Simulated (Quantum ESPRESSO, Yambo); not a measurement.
A series of runs on BaTiO3 (P4mm).

The database entry behind the starting cell differs from later determinations by our own check (c/a about 0.6 % short), so it need not match the best structure at ambient conditions.

```xyz
5
Lattice="3.9998 0.0000 0.0000 0.0000 3.9998 0.0000 0.0000 0.0000 4.0180" Properties=species:S:1:pos:R:3 pbc="T T T"
Ba    0.0000    0.0000   -0.0005
Ti    1.9999    1.9999    1.9452
O     1.9999    1.9999    0.1038
O     1.9999    0.0000    2.0756
O     0.0000    1.9999    2.0756
```

Geometry: measured (diffraction); atoms relaxed with PBE. The runs that relaxed it are not among those shown. Spin-orbit coupling is left out unless a run names it.

G0W0 on PBE (4×4×4 mesh, Godby-Needs plasmon pole) with the screening cutoff raised and the other setting held. Program: Yambo 5.3.0.

```csv
run,1000 × cutoff^(−3/2) (eV^(−3/2)),G0W0 gap (eV)
"87 bands, screening to 258.5 eV",0.2406,3.337
"87 bands, screening to 163.3 eV",0.4792,3.357
"87 bands, screening to 81.6 eV",1.357,3.361
"87 bands, screening to 54.4 eV",2.492,3.427
```

**Question.** Fit the values against 1000 × cutoff^(−3/2) by a straight line and predict the withheld run, 87 bands, screening to 204.1 eV (1000 × cutoff^(−3/2) = 0.343). How good is the prediction?

Least squares: the means are x = 1.142 and y = 3.370 eV; Σ(x − x̄)(y − ȳ) = 0.1143 and Σ(x − x̄)² = 3.121, so the slope is 0.03663.

G0W0: 3.329 +0.0366 x eV, with an r.m.s. residual of 0.011 eV. It predicts 3.341 eV; the run gave 3.353 eV, a miss of +0.012 eV, 13 % of the range of the series. The form holds roughly.

With all rows in place the slope between neighbours lies between +0.004383 and +0.1608, so the series is no line and its intercept is not to be trusted; the two rows nearest to it give 3.298 eV.

Bands and cutoff are coupled, so one setting never gives the basis limit.

Limits: not at the basis limit; no spin-orbit coupling; coarse k mesh.

Wall times in the study that this comes from, which may hold more runs than are used here (PBE, BaTiO3, 5 atoms, cutoff 76 Ry), all on 8 MPI ranks of Arm Neoverse V2, shared host:

| program | run | k-mesh | bands | wall time |
| --- | --- | --- | --- | --- |
| Quantum ESPRESSO's pw.x | SCF | 6×6×6 | – | 14 s |
| Quantum ESPRESSO's pw.x | states at fixed density | 4×4×4 | 288 | 49 s |

Each time is that of one step. Some steps read the files of earlier runs, which need not all be listed here.

[Paths, hosts, dates, memory and timing lines, banners, echoed tables and standing remarks are left out of the program output.]

[Logs are printed without paths, hosts, clocks, repeated set-up lines and the standing remarks that a program may print on its own settings, such as how far it seeks lower states.]

[Runs of the session that timed out or met a known fault of the program may be left out.]

[Hosts, paths, dates, database ids (printed as entryN), source tags and the programs' standing remarks are cut or masked in the printed files.]

[This study's Quantum ESPRESSO runs used version 7.5.]
